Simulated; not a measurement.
**Localised basis functions on P3N5 (Imm2) (96 atoms)**

Wanted: errors and times of a linear-scaling basis for P3N5 (Imm2) (96 atoms). A setting counts as converged where the r.m.s. difference of forces stays under 1 % of the r.m.s. force.

Program: an electronic-structure code. Level of theory: Kohn-Sham DFT, PBE, PAW (set soft_2), plane waves. Results are calculated unless marked as measured.

### 1. The structure

The cell holds 96 atoms: 36 P and 60 N. Cell: a = 7.839 Å, b = 12.872 Å, c = 8.801 Å, α = 90.0°, β = 90.0°, γ = 90.0°. It derives from P3N5 (Imm2), repeated 3×1×2. P3N5, space group Imm2, structure from the Crystallography Open Database, 3 x 1 x 2 conventional cells; positions as listed.

### 2. Plane-wave single point

The first run fixes the reference, at a cutoff of 420 eV.

input.yaml reads:

```yaml
crystal:
  lattice:
    - [7.8393, 0.0, 0.0]
    - [0.0, 12.8721, 0.0]
    - [0.0, 0.0, 8.8006]
  atoms:
    - { symbol: P, position: [0.0, 0.3191, 0.271] }
    - { symbol: P, position: [0.0, 0.6809, 0.271] }
    - { symbol: P, position: [0.16667, 0.8191, 0.021] }
    - { symbol: P, position: [0.16667, 0.1809, 0.021] }
    - { symbol: P, position: [0.0, 0.0, 0.3445] }
    - { symbol: P, position: [0.16667, 0.5, 0.0945] }
    - { symbol: "N", position: [0.16667, 0.3953, 0.2116] }
    - { symbol: "N", position: [0.16667, 0.6047, 0.2116] }
    - { symbol: "N", position: [0.0, 0.8953, 0.4616] }
    - { symbol: "N", position: [0.0, 0.1047, 0.4616] }
    - { symbol: "N", position: [0.16667, 0.0, 0.2425] }
    - { symbol: "N", position: [0.0, 0.5, 0.4925] }
    - { symbol: "N", position: [0.0, 0.2265, 0.1405] }
    - { symbol: "N", position: [0.0, 0.7735, 0.1405] }
    - { symbol: "N", position: [0.16667, 0.7265, 0.3905] }
    - { symbol: "N", position: [0.16667, 0.2735, 0.3905] }
    - { symbol: P, position: [0.0, 0.3191, 0.771] }
    - { symbol: P, position: [0.0, 0.6809, 0.771] }
    - { symbol: P, position: [0.16667, 0.8191, 0.521] }
    - { symbol: P, position: [0.16667, 0.1809, 0.521] }
    - { symbol: P, position: [0.0, 0.0, 0.8445] }
    - { symbol: P, position: [0.16667, 0.5, 0.5945] }
    - { symbol: "N", position: [0.16667, 0.3953, 0.7116] }
    - { symbol: "N", position: [0.16667, 0.6047, 0.7116] }
    - { symbol: "N", position: [0.0, 0.8953, 0.9616] }
    - { symbol: "N", position: [0.0, 0.1047, 0.9616] }
    - { symbol: "N", position: [0.16667, 0.0, 0.7425] }
    - { symbol: "N", position: [0.0, 0.5, 0.9925] }
    - { symbol: "N", position: [0.0, 0.2265, 0.6405] }
    - { symbol: "N", position: [0.0, 0.7735, 0.6405] }
    - { symbol: "N", position: [0.16667, 0.7265, 0.8905] }
    - { symbol: "N", position: [0.16667, 0.2735, 0.8905] }
    - { symbol: P, position: [0.33333, 0.3191, 0.271] }
    - { symbol: P, position: [0.33333, 0.6809, 0.271] }
    - { symbol: P, position: [0.5, 0.8191, 0.021] }
    - { symbol: P, position: [0.5, 0.1809, 0.021] }
    - { symbol: P, position: [0.33333, 0.0, 0.3445] }
    - { symbol: P, position: [0.5, 0.5, 0.0945] }
    - { symbol: "N", position: [0.5, 0.3953, 0.2116] }
    - { symbol: "N", position: [0.5, 0.6047, 0.2116] }
    - { symbol: "N", position: [0.33333, 0.8953, 0.4616] }
    - { symbol: "N", position: [0.33333, 0.1047, 0.4616] }
    - { symbol: "N", position: [0.5, 0.0, 0.2425] }
    - { symbol: "N", position: [0.33333, 0.5, 0.4925] }
    - { symbol: "N", position: [0.33333, 0.2265, 0.1405] }
    - { symbol: "N", position: [0.33333, 0.7735, 0.1405] }
    - { symbol: "N", position: [0.5, 0.7265, 0.3905] }
    - { symbol: "N", position: [0.5, 0.2735, 0.3905] }
    - { symbol: P, position: [0.33333, 0.3191, 0.771] }
    - { symbol: P, position: [0.33333, 0.6809, 0.771] }
    - { symbol: P, position: [0.5, 0.8191, 0.521] }
    - { symbol: P, position: [0.5, 0.1809, 0.521] }
    - { symbol: P, position: [0.33333, 0.0, 0.8445] }
    - { symbol: P, position: [0.5, 0.5, 0.5945] }
    - { symbol: "N", position: [0.5, 0.3953, 0.7116] }
    - { symbol: "N", position: [0.5, 0.6047, 0.7116] }
    - { symbol: "N", position: [0.33333, 0.8953, 0.9616] }
    - { symbol: "N", position: [0.33333, 0.1047, 0.9616] }
    - { symbol: "N", position: [0.5, 0.0, 0.7425] }
    - { symbol: "N", position: [0.33333, 0.5, 0.9925] }
    - { symbol: "N", position: [0.33333, 0.2265, 0.6405] }
    - { symbol: "N", position: [0.33333, 0.7735, 0.6405] }
    - { symbol: "N", position: [0.5, 0.7265, 0.8905] }
    - { symbol: "N", position: [0.5, 0.2735, 0.8905] }
    - { symbol: P, position: [0.66667, 0.3191, 0.271] }
    - { symbol: P, position: [0.66667, 0.6809, 0.271] }
    - { symbol: P, position: [0.83333, 0.8191, 0.021] }
    - { symbol: P, position: [0.83333, 0.1809, 0.021] }
    - { symbol: P, position: [0.66667, 0.0, 0.3445] }
    - { symbol: P, position: [0.83333, 0.5, 0.0945] }
    - { symbol: "N", position: [0.83333, 0.3953, 0.2116] }
    - { symbol: "N", position: [0.83333, 0.6047, 0.2116] }
    - { symbol: "N", position: [0.66667, 0.8953, 0.4616] }
    - { symbol: "N", position: [0.66667, 0.1047, 0.4616] }
    - { symbol: "N", position: [0.83333, 0.0, 0.2425] }
    - { symbol: "N", position: [0.66667, 0.5, 0.4925] }
    - { symbol: "N", position: [0.66667, 0.2265, 0.1405] }
    - { symbol: "N", position: [0.66667, 0.7735, 0.1405] }
    [... 12 atom lines left out ...]
    - { symbol: "N", position: [0.83333, 0.0, 0.7425] }
    - { symbol: "N", position: [0.66667, 0.5, 0.9925] }
    - { symbol: "N", position: [0.66667, 0.2265, 0.6405] }
    - { symbol: "N", position: [0.66667, 0.7735, 0.6405] }
    - { symbol: "N", position: [0.83333, 0.7265, 0.8905] }
    - { symbol: "N", position: [0.83333, 0.2735, 0.8905] }
kpoints:
  mp_grid: { grid: [2, 1, 2] }
hamiltonian:
  xc: pbe
scf:
  occupations: { method: gaussian, width: 0.05 }
output:
  forces: true
  stress: true
  populations: true
  dos:
    method: { smearing: { sigma: 0.08 } }
    de: 0.1
    projected: { site_lists: { "N": ["N"], P: [P] } }
  eigenvalues: true
  write_density: true
  write_potential: true
  volumetric_format: npy
```

Command:

```bash
> dft run input.yaml --threads 4 --pin off --max-ram 8192MiB --backend cpu --events-out ev --progress --plain --runs-dir out
```

Numbers of over 12 decimals in the logs are rounded to 6 here.

The program printed:

```text
Warning: the atoms were moved onto the symmetric positions of the space group found under crystal.symmetry.tolerance 1.0e-5 (fractional; no operation is sought that the atoms, as they stand in a round, miss by more than twice it, and no atom is moved by as much as it), and the run uses the moved positions. [...]
Engine: dft, aarch64-unknown-linux-gnu
Pseudopotentials: kind: paw
Pseudopotential: P, paw, valence charge 5, recommended cutoff 420 eV (normal), P.paw
Pseudopotential: N, paw, valence charge 5, recommended cutoff 420 eV (normal), N.paw
[... 5 lines on functional and potentials left out ...]
Crystal: 96 atoms, lattice volume = 888.053 Å³
Basis set: ecut = 420 eV, 17309 PW (Γ), exchange–correlation on 108×180×120 points (8 copies of the dense FFT grid, shifted against one another)
Bands: 336, of which v1, the nominal top of the filled ones, is band 240 counted from 1 (239 counted from 0)
Symmetry: 48 space group operations
Space group: Imm2 (ITA 44), of the structure as read, at distance tolerance 9.6e-5 Å
k-points: 4
[... 5 lines on functional and potentials left out ...]
Initial density: superposition of atomic densities (neutral atoms: chi_scale 0, normalization atom), corrected by the library's trained network
Initial wavefunctions: pseudopotential atomic-orbital guess
Functional: x = pbe(κ = 0.804, μ = 0.219515), c = pbe(β = 0.066725)
SCF iter   1: F=—  HF=-50257.854871 eV  |F-HF|=—  |Δ(HF+E_count)|=         —  Δρ=7.36e-3  dr2=3.03e-1  ethr=1.77e-3  ⟨swp⟩=7.0  Hψ=6902  notcnv=0  defer=179
preconditioner: auto → Resta (q_TF=auto, 2.462 Å⁻¹)  ε∞=4.3  [insulator: Δε(μ)=2.366 eV  Ē_g=15.051 eV  σ=0.050 eV  W_gap=1.00  n_scr=218 (ndim 8)  ℏωp=27.3 eV  f_vac=0.000  D(μ)=0.00/eV (n_scr^D=0)  ε∞_Penn≈4.3]
SCF iter   2: F=—  HF=-50257.847322 eV  |F-HF|=—  |Δ(HF+E_count)|=   7.55e-3  Δρ=3.76e-3  dr2=7.84e-2  ethr=6.30e-5  ⟨swp⟩=2.5  Hψ=2225  notcnv=0  defer=317
SCF iter   3: F=—  HF=-50257.850296 eV  |F-HF|=—  |Δ(HF+E_count)|=   2.97e-3  Δρ=4.97e-4  dr2=2.20e-3  ethr=1.63e-5  ⟨swp⟩=2.0  Hψ=1584  notcnv=0  defer=317
SCF iter   4: F=—  HF=-50257.850894 eV  |F-HF|=—  |Δ(HF+E_count)|=   5.98e-4  Δρ=1.34e-4  dr2=1.98e-4  ethr=4.58e-7  ⟨swp⟩=2.0  Hψ=1928  notcnv=0  defer=317
SCF iter   5: F=—  HF=-50257.851032 eV  |F-HF|=—  |Δ(HF+E_count)|=   1.38e-4  Δρ=2.82e-5  dr2=8.60e-6  ethr=4.12e-8  ⟨swp⟩=2.2  Hψ=1726  notcnv=0  defer=317
SCF iter   6: F=—  HF=-50257.850826 eV  |F-HF|=—  |Δ(HF+E_count)|=   2.05e-4  Δρ=8.00e-6  dr2=4.60e-7  ethr=1.79e-9  ⟨swp⟩=2.0  Hψ=1942  notcnv=0  defer=317
SCF iter   7: F=-50257.850827 eV  HF=-50257.850827 eV  |F-HF|=2.53e-9  |Δ(HF+E_count)|=   3.08e-7  Δρ=2.35e-6  dr2=4.63e-8  ethr=2.08e-11  ⟨swp⟩=24.2  Hψ=14802  notcnv=0
SCF 1 converged in 7 iterations: F = -50257.850827 eV  dr2 = 4.63e-8
  greatest PAW one-centre occupation: 0.813 electrons in one spin orbital (limit 2), on the N atom at site 91 (counted from 0), in its partial waves of l = 0
SCF converged after 7 iterations
Free energy (F): -50257.850827 eV
Harris-Foulkes:  -50257.850827 eV  (|F-HF|=2.53e-9)
Internal energy: -50257.850827 eV  (E = F + TS)
E sigma→0 (E₀):  -50257.850827 eV
Fermi energy:    11.470733 eV
--- Per-component energies (eV) ---
  E_band       = 746.548229
  E_kinetic    = 10963.981748
  E_local      = -15617.352047  (includes V_loc(G=0)·N_el)
  E_nonlocal   = 3841.561466
  E_hartree    = 4978.260384
  E_xc         = -5953.651707
  E_vxc        = -6952.819016  (∫ρ·V_xc dr)
  E_paw        = -28151.519293  (= ΣΔE_a)
  E_vpaw       = -1445.367514  (= ΣTr[D̂ρ^β])
  E_aug_tail   = 0.006330  (compensation charges beyond the density's cutoff)
  E_ewald      = -20319.137709
  E_smearing   = -0.000000  (= −TS)
  E_closure    = -0.000000  (closes the sum)
  Σ components = -50257.850827   (vs F -50257.850827, Δ=0.00e0)
--- Forces (eV/Å), atoms counted from 1 ---
  atom   1  P      0.00000000    -1.13949638     1.85950023
  atom   2  P      0.00000000     1.13949638     1.85950023
  atom   3  P      0.00000000    -1.13949638     1.85950023
  atom   4  P     -0.00000000     1.13949638     1.85950023
  atom   5  P      0.00000000     0.00000000     0.44586797
  atom   6  P     -0.00000000     0.00000000     0.44586797
  atom   7  N     -0.00000000     1.37606756    -0.70852662
  atom   8  N     -0.00000000    -1.37606756    -0.70852662
  atom   9  N     -0.00000000     1.37606756    -0.70852662
  atom  10  N     -0.00000000    -1.37606756    -0.70852662
  atom  11  N     -0.00000000     0.00000000     0.30023204
  atom  12  N      0.00000000     0.00000000     0.30023204
  atom  13  N     -0.00000000    -1.56737941    -1.52401872
  atom  14  N     -0.00000000     1.56737941    -1.52401872
[...]
atom  95  N      0.00000000    -1.56737941    -1.52401872
  atom  96  N     -0.00000000     1.56737941    -1.52401872
  max |Σ_I F_I| component: 1.17e-4 eV/Å
--- Stress (GPa, compression-positive) ---
        9.224064       0.000000      -0.000000
        0.000000       8.616538       0.000000
       -0.000000      -0.000000       4.035720
  P = ⅓ Tr σ = 7.2921 GPa (72.921 kbar)
--- Band table (eV) ---
  k-point 0: bands = ["-11.3966", "-11.0793", "-10.6397", "-10.6397", [... 320 levels ...], "18.7783", "18.9085", "18.9085", "19.0450", "19.0814", "19.2206", "19.3122", "19.3122", "19.3122", "19.3122", "19.3649", "19.4370"]
[...]
--- Löwdin populations: 96 sites ---
  site symbol       q [e]
     0      P      3.2288
     1      P      3.2288
     2      P      3.2288
[...]
95      N      5.8944
  spilling = 0.021230 (of n_electrons = 480.000000)
```

The job ended after 61 s (4 threads of Arm Neoverse V1, shared host; peak memory 5.3 GiB).

The column dr2 measures how far the density is from self-consistency, as an energy; F and HF (Harris–Foulkes) agree once it is small.

The program notes that positions were snapped to a detected symmetry.

Numbers from this run:

```yaml
free_energy: -50257.8508 eV
free_energy_per_atom: -523.5193 eV/atom
scf_cycles: 7
pressure: 7.292 GPa
r_m_s_force_component: 1.003 eV/Å
longest_force: 2.186 eV/Å
fermi_energy: 11.47 eV
spacing_of_highest_filled_and_lowest_empty_level: 2.333 eV
spilling_of_the_projection: 0.02123
```

The r.m.s. force component of 1.0 eV/Å sets the scale for the differences below.

### 3. Support functions low

The cell is solved in localised support functions. The level low gives here a grid of 48×72×48 points and a radius of 3.34 Å.

This step: Kohn-Sham DFT, PBE, PAW (set soft_2), localised support functions (low).

input.yaml, the sections that differ from step 2:

```yaml
scf:
  occupations: { method: gaussian, width: 0.05 }
  eigensolver: { kind: { support_functions: { accuracy: low } } }
  max_iter: 150
output:
  forces: true
  eigenvalues: true
# crystal, kpoints, hamiltonian: as in step 2
```

The program printed:

```text
Warning: scf.eigensolver.kind.support_functions: disabling space-group detection — the functions' gradient is summed over unrotated k-points, so no spatial operation reduces the k-mesh or symmetrises the density; time reversal is kept, so that k and −k are solved as one point where they differ and the mesh holds both, and exact exchange and, on two spinor components, a DFT+U term hold to it where the run has them: [...]
settings of this run that can trade accuracy for cost: scf.eigensolver.kind.support_functions; scf.eigensolver.kind.support_functions.accuracy: low [...]
[...]
Crystal: 96 atoms, lattice volume = 888.053 Å³
Basis set: ecut = 420 eV, 17309 PW (Γ), exchange–correlation on 120×180×128 points (8 copies of the dense FFT grid, shifted against one another)
Bands: 288, of which v1, the nominal top of the filled ones, is band 240 counted from 1 (239 counted from 0)
Symmetry: 1 space group operations
k-points: 4
[...]
Eigensolver: Support functions (low, 48×72×48 points, laid for a spacing of at most 0.212739 Å, radius 3.341805 Å, 1 species' potentials softened for the grid, 2 wholly corrected for its errors in the mean over positions, 2 with the egg-box correction, energy correction by stochastic trace)
[...]
SCF iter   1: F=—  HF=-50212.930807 eV  |F-HF|=—  |Δ(HF+E_count)|=         —  Δρ=1.51e-1  dr2=1.87e2  ethr=1.00e-1
[...]
SCF iter   8: F=—  HF=-50258.101588 eV  |F-HF|=—  |Δ(HF+E_count)|=   1.38e-2  Δρ=8.27e-5  dr2=7.48e-5  ethr=1.68e-7  κ⁻¹=3.5e-6(r=6)
SCF iter   9: F=-50258.110567 eV  HF=-50258.110568 eV  |F-HF|=1.33e-6  |Δ(HF+E_count)|=   8.98e-3  Δρ=3.48e-5  dr2=8.94e-6  ethr=1.56e-8
SCF 1 converged in 9 iterations: F = -50258.178532 eV  dr2 = 8.94e-6
[...]
SCF converged after 9 iterations
Stability not checked: this state was not tested for a lower state beside it, because the mixer in use, unlike msr1, does not test its closes by its own steps (another_mixer; see scf.mixing.algorithm and scf.lower_state_search)
Free energy (F): -50258.178532 eV
[...]
Internal energy: -50258.178532 eV  (E = F + TS)
E sigma→0 (E₀):  -50258.178532 eV
Fermi energy:    11.470533 eV
[...]
Σ components = -50258.178532   (vs F -50258.178532, Δ=0.00e0)
--- Forces (eV/Å), atoms counted from 1 ---
  atom   1  P     -0.00013656    -1.13974581     1.85892932
  atom   2  P     -0.00027739     1.13927714     1.86001046
  atom   3  P     -0.00161748    -1.13939360     1.85929800
  atom   4  P     -0.00116395     1.13949269     1.85935453
[...]
atom  96  N      0.00088798     1.56480478    -1.52331004
  max |Σ_I F_I| component: 4.74e-3 eV/Å
--- Band table (eV) ---
[...]
```

The job ended after 86 s (4 threads; peak memory 2.9 GiB).

The program notes that the band table was not solved further than the SCF left it and it switched symmetry off.

Keys that differ from the reference: support_functions.accuracy = "low" and scf.max_iter = 150.

Forces differ from the reference by 1.4 meV/Å r.m.s., 0.14 % of their size, well within a tolerance of 1 %; the energy by -3.4 meV/atom. It took 86 s and 9 cycles; the reference's time can't be set against it, since the two runs asked for unlike analyses.

### 4. Support functions medium

The level medium is asked for. Here it resolves to the same grid and radius as in the run with support functions low, so the basis is not new.

This step: Kohn-Sham DFT, PBE, PAW (set soft_2), localised support functions (medium).

input.yaml, the sections that differ from step 3:

```yaml
scf:
  occupations: { method: gaussian, width: 0.05 }
  eigensolver: { kind: { support_functions: { accuracy: medium } } }
  max_iter: 150
# crystal, kpoints, hamiltonian, output: as in step 3
```

The program printed:

```text
[...]
Crystal: 96 atoms, lattice volume = 888.053 Å³
Basis set: ecut = 420 eV, 17309 PW (Γ), exchange–correlation on 120×180×128 points (8 copies of the dense FFT grid, shifted against one another)
Bands: 288, of which v1, the nominal top of the filled ones, is band 240 counted from 1 (239 counted from 0)
Symmetry: 1 space group operations
k-points: 4
[...]
Eigensolver: Support functions (medium, 48×72×48 points, laid for a spacing of at most 0.212739 Å, radius 3.341805 Å, 1 species' potentials softened for the grid, 2 wholly corrected for its errors in the mean over positions, 2 with the egg-box correction, energy correction by stochastic trace)
[...]
SCF iter   1: F=—  HF=-50212.930807 eV  |F-HF|=—  |Δ(HF+E_count)|=         —  Δρ=1.51e-1  dr2=1.87e2  ethr=1.00e-1
[...]
SCF iter   9: F=—  HF=-50258.110568 eV  |F-HF|=—  |Δ(HF+E_count)|=   8.98e-3  Δρ=3.48e-5  dr2=8.94e-6  ethr=1.56e-8  κ⁻¹=2.0e-7(r=7)
SCF iter  10: F=-50258.117046 eV  HF=-50258.117046 eV  |F-HF|=1.06e-7  |Δ(HF+E_count)|=   6.48e-3  Δρ=1.06e-5  dr2=1.13e-6  ethr=1.86e-9
SCF 1 converged in 10 iterations: F = -50258.178406 eV  dr2 = 1.13e-6
[...]
SCF converged after 10 iterations
[...]
Free energy (F): -50258.178406 eV
[...]
Internal energy: -50258.178406 eV  (E = F + TS)
E sigma→0 (E₀):  -50258.178406 eV
Fermi energy:    11.470380 eV
[...]
Σ components = -50258.178406   (vs F -50258.178406, Δ=0.00e0)
--- Forces (eV/Å), atoms counted from 1 ---
  atom   1  P     -0.00005192    -1.13993101     1.85880162
  atom   2  P     -0.00033494     1.13948485     1.85977657
  atom   3  P     -0.00160733    -1.13966818     1.85919893
  atom   4  P     -0.00116255     1.13966214     1.85922498
[...]
atom  96  N      0.00079948     1.56456779    -1.52322823
  max |Σ_I F_I| component: 4.64e-3 eV/Å
--- Band table (eV) ---
[...]
```

Run time: 95 s. Hardware: 4 threads; peak memory 2.9 GiB; 5.9 min of CPU time.

Keys that differ from the reference: support_functions.accuracy = "medium" and scf.max_iter = 150.

Forces differ from the reference by 1.4 meV/Å r.m.s., 0.14 % of their size, well within a tolerance of 1 %; the energy by -3.4 meV/atom. It took 95 s and 10 cycles; the reference's time can't be set against it, since the two runs asked for unlike analyses.

### 5. Support functions medium, radius 2.84 Å

The radius confines each support function; a larger one gives more freedom and more work per atom.

input.yaml, the sections that differ from step 4:

```yaml
scf:
  occupations: { method: gaussian, width: 0.05 }
  eigensolver: { kind: { support_functions: { accuracy: medium, radius: 2.84 } } }
  max_iter: 150
# crystal, kpoints, hamiltonian, output: as in step 4
```

The program printed:

```text
Warning: scf.eigensolver.kind.support_functions: disabling space-group detection — the functions' gradient is summed over unrotated k-points, so no spatial operation reduces the k-mesh or symmetrises the density; time reversal is kept, so that k and −k are solved as one point where they differ and the mesh holds both, and exact exchange and, on two spinor components, a DFT+U term hold to it where the run has them: [...]
settings of this run that can trade accuracy for cost: scf.eigensolver.kind.support_functions [...]
Engine: dft, aarch64-unknown-linux-gnu
Pseudopotentials: kind: paw
Pseudopotential: P, paw, valence charge 5, recommended cutoff 420 eV (normal), P.paw
Pseudopotential: N, paw, valence charge 5, recommended cutoff 420 eV (normal), N.paw
[... 5 lines on functional and potentials left out ...]
Error: SCF: the radius of support functions is under 3.18 Å, the least for these sites at the functions' level (scf.eigensolver.kind.support_functions.accuracy). Use scf.eigensolver.kind: auto, or type scf.eigensolver.kind.support_functions.radius at least as long, [...]
```

It took 1.3 s on 4 threads; peak memory 0.21 GiB.

The program refuses radii under 3.18 Å for these atoms at this level.

[end of part 1 of 2]

[Logs are printed without paths, hosts, clocks, repeated set-up lines and the standing remarks that a program may print on its own settings, such as how far it seeks lower states.]

[Hosts, paths, dates, database ids (printed as entryN), source tags and the programs' standing remarks are cut or masked in the printed files.]
